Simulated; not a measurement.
# Magnetic state of CuF2 from several starts, part 2 of 2

Aim: find out whether CuF2 carries moments, and which collinear order costs least.

Plane-wave spin-polarised DFT; first run at LDA with U = 4.8 eV on Cu d; each input names its own settings.

So far, largest site moment (μB): step 2 (order 1, typed as ferro +) 0.743; step 3 (run 2 (antiferro q=(1/2,1/2,1/2) +−)) 0.674; step 4 (start 3: antiferro q=(0,0,1/2) +−) 0.743.

## Step 5: Run 4 (antiferro q=(0,1/2,0) +−)

Level of this step: LDA with U = 4.8 eV on Cu d; plane-wave spin-polarised DFT, collinear, default PAW files, self-consistent single point.

The shells start from the occupation matrices of the lowest run so far, in the hope that the orders share one orbital state.

The cell is doubled to 6 atoms to hold this order.

This run holds the same structure in another cell (b 3.747 → 7.494 Å, c 7.215 → 3.607 Å).

input.yaml reads:

```yaml
crystal:
  lattice:
    - [3.747011, 0.0, 0.0]
    - [0.0, 7.494022, 0.0]
    - [0.0, 0.0, 3.607305]
  atoms:
    - { symbol: Cu, position: [0.0, 0.0, 0.0], spin: 1.0 }
    - { symbol: Cu, position: [0.0, 0.5, 0.0], spin: -1.0 }
    - { symbol: F, position: [0.5, 0.0, 0.0] }
    - { symbol: F, position: [0.5, 0.5, 0.0] }
    - { symbol: F, position: [0.0, 0.25, 0.0] }
    - { symbol: F, position: [0.0, 0.75, 0.0] }
magnetization:
  spin_polarized: true
kpoints:
  mp_grid: { grid: [8, 4, 8] }
hamiltonian:
  xc: lda
  hubbard:
    occupation_matrices:
      a0_more:
        matrix:
          - [0.9818, 0.0, 0.0, 0.0, 0.0]
          - [0.0, 0.9962, 0.0, 0.0, 0.0]
          - [0.0, 0.0, 0.9962, 0.0, 0.0]
          - [0.0, 0.0, 0.0, 0.9747, 0.0]
          - [0.0, 0.0, 0.0, 0.0, 0.9949]
      a0_less:
        matrix:
          - [0.98, 0.0, 0.0, 0.0, 0.0]
          - [0.0, 0.9969, 0.0, 0.0, 0.0]
          - [0.0, 0.0, 0.9969, 0.0, 0.0]
          - [0.0, 0.0, 0.0, 0.3199, 0.0]
          - [0.0, 0.0, 0.0, 0.0, 0.9955]
    sites:
      - { site: 0, l: d, u_eff: 4.8, starting_ns: [{ spin: up, occupation_matrix: a0_more }, { spin: down, occupation_matrix: a0_less }] }
      - { site: 1, l: d, u_eff: 4.8, starting_ns: [{ spin: up, occupation_matrix: a0_less }, { spin: down, occupation_matrix: a0_more }] }
scf:
  occupations: { method: fermi_dirac, width: 0.05 }
  lower_state_search: "off"
checkpoint:
  write: ground.run
  compress: false
  write_wavefunctions: false
  write_every: 100000
```

Command:

```sh
$ dft run input.yaml --threads 2 --pin off --max-ram 5120MiB --backend cpu --events-out ev --progress --plain --runs-dir out
```

Numbers of over 12 decimals in the logs are rounded to 6 here.

The log of the run:

```text
[...]
Crystal: 6 atoms, lattice volume = 101.294 Å³
Basis set: ecut = 420 eV, 1977 PW (Γ)
Bands: 41, of which v1, the nominal top of the filled ones, is band 33 counted from 1 (32 counted from 0)
Symmetry: 8 space group operations
[...]
k-points: 75 of 256
[...]
Starting moments: Σ|m| = 2 μB on 2 of 6 sites
[...]
Free energy (F): -16281.034879 eV
[...]
Internal energy: -16281.034879 eV  (E = F + TS)
E sigma→0 (E₀):  -16281.034879 eV
Entropy (-TS):   -0.000001 eV (-0.000 meV/atom)
Fermi energy:    0.837756 eV
[...]
--- Specified on-site occupations, and those of the state reported ---
  electrons in the specified blocks: 18.4660 specified, 18.4259 found
[...]
Occupation matrices written to <dir>
[key lines of the parts left out:]
SCF converged after 14 iterations
Magnetization: 0.0000 μB (33.0000 up, 33.0000 down)
```

The job ended after 12 s (2 threads of Arm Neoverse V2, shared host; peak memory 0.68 GiB; 23 s of CPU time).

The run ends antiferromagnetic, with moments up to 0.713 μB, 29.2 meV an atom below the first run in free energy.

## Step 6: Order 5, typed as ferro +

The same order again, its shells started from the orbital state of the lowest run.

Edit input.yaml of step 5 so:

```diff
@@ -3,3 +3,3 @@
     - [3.747011, 0.0, 0.0]
-    - [0.0, 7.494022, 0.0]
+    - [0.0, 3.747011, 0.0]
     - [0.0, 0.0, 3.607305]
@@ -7,7 +7,4 @@
     - { symbol: Cu, position: [0.0, 0.0, 0.0], spin: 1.0 }
-    - { symbol: Cu, position: [0.0, 0.5, 0.0], spin: -1.0 }
     - { symbol: F, position: [0.5, 0.0, 0.0] }
-    - { symbol: F, position: [0.5, 0.5, 0.0] }
-    - { symbol: F, position: [0.0, 0.25, 0.0] }
-    - { symbol: F, position: [0.0, 0.75, 0.0] }
+    - { symbol: F, position: [0.0, 0.5, 0.0] }
 magnetization:
@@ -15,3 +12,3 @@
 kpoints:
-  mp_grid: { grid: [8, 4, 8] }
+  mp_grid: { grid: [8, 8, 8] }
 hamiltonian:
@@ -36,3 +33,2 @@
       - { site: 0, l: d, u_eff: 4.8, starting_ns: [{ spin: up, occupation_matrix: a0_more }, { spin: down, occupation_matrix: a0_less }] }
-      - { site: 1, l: d, u_eff: 4.8, starting_ns: [{ spin: up, occupation_matrix: a0_less }, { spin: down, occupation_matrix: a0_more }] }
 scf:
```

The log of the run:

```text
[...]
Crystal: 3 atoms, lattice volume = 50.647 Å³
Basis set: ecut = 420 eV, 989 PW (Γ)
Bands: 21, of which v1, the nominal top of the filled ones, is band 17 counted from 1 (16 counted from 0)
Symmetry: 16 space group operations
[...]
k-points: 75 of 512
[...]
Starting moments: Σ|m| = 1 μB on 1 of 3 sites
[...]
Free energy (F): -8140.429875 eV
[...]
Internal energy: -8140.428168 eV  (E = F + TS)
E sigma→0 (E₀):  -8140.429022 eV
Entropy (-TS):   -0.001708 eV (-0.569 meV/atom)
Fermi energy:    1.033057 eV
[...]
--- Specified on-site occupations, and those of the state reported ---
  electrons in the specified blocks: 9.2330 specified, 9.1977 found
[...]
Occupation matrices written to <dir>
[key lines of the parts left out:]
SCF converged after 21 iterations
Magnetization: 0.9691 μB (16.9846 up, 16.0154 down)
```

The job ended after 7.7 s (2 threads; peak memory 0.4 GiB; 15 s of CPU time).

The run ends ferromagnetic, with moments up to 0.743 μB.

It ends on the same state as the earlier run of this order.

## Step 7: Ranking

Lowest of the starts tried; no proof of the ground state. Ranking, by row:

```tsv
typed order	final state	order kept	energy over the lowest (meV an atom)	energy (meV a magnetic atom)	largest moment (μB)	net moment (μB a cell)	atoms
antiferro q=(1/2,1/2,1/2) +-	antiferromagnetic	yes	0	0	0.674	0	6
antiferro q=(0,1/2,0) +-	antiferromagnetic	yes	24.3	72.9	0.713	0	6
antiferro q=(0,0,1/2) +-	antiferromagnetic	yes	53.46	160.4	0.743	0	6
ferro +	ferromagnetic	yes	53.49	160.5	0.743	0.969	3
```

## Step 8: Do the couplings give these energies?

Couplings from a run on the lowest state (constrained moments), the nearest shells, then any above a tenth of the largest J:

```tsv
pair	distance (Å)	mean J (meV)	range within the shell (meV)
Cu–Cu	3.61	-0.0302	0
Cu–Cu	3.75	-12.3	0
Cu–Cu	5.20	0.0085	0
Cu–Cu	5.30	1.58	0
Cu–Cu	6.41	-0.00411	0
Cu–Cu	7.21	1.0e-5	0
Cu–Cu	7.49	-0.186	0
Cu–Cu	8.13	-1.0e-5	0
```

With E = −Σ J e·e over ordered pairs, summed pair by pair out to 11.81 Å, the orders cost (meV a magnetic atom):

```tsv
typed order	self-consistent	from the couplings
antiferro q=(1/2,1/2,1/2) +-	0.0	0.0
antiferro q=(0,1/2,0) +-	72.9	63.4
antiferro q=(0,0,1/2) +-	160.4	101.2
ferro +	160.5	101.3
```

## Step 9: Summary of results

```yaml
lowest_state_found: antiferromagnetic (typed antiferro q=(1/2,1/2,1/2) +−)
largest_site_moment_in_that_state: 0.674 μB
net_moment_a_cell_in_that_state: 0 μB
next_state: antiferromagnetic, 72.9 meV a magnetic atom higher
```

**Reading.** Of the runs that finished, the antiferromagnetic state from the start «antiferro q=(1/2,1/2,1/2) +−» lies lowest, with moments up to 0.674 μB, 73 meV a magnetic atom below the next, another antiferromagnetic state. The couplings rank the orders as the self-consistent runs do; the largest miss is 59.2 meV, on an order at 160 meV.

What this leaves open: Only free energies at a smearing of 0.05 eV are compared; with states at the Fermi level the differences shift at zero width. Only 4 distinct end states were reached, which is no proof of the ground state: further patterns and wavevectors are not in the ranking. The cell is a computed entry of a database, at its computed volume; whether it is the phase that this substance takes at low temperature was not checked, so the results belong to this structure alone. The program's own search for lower states was off in the run that this rests on.

[Logs and program files are shortened in this print: banners, set-up blocks, solver, clock and traceback lines can be left out without a mark of their own.]

[Logs are printed without paths, hosts, clocks, repeated set-up lines and the standing remarks that a program may print on its own settings, such as how far it seeks lower states.]

[Hosts, paths, dates, database ids (printed as entryN), source tags and the programs' standing remarks are cut or masked in the printed files.]

[Where a cell is said to come from a database of computed structures, the database is the Materials Project.]
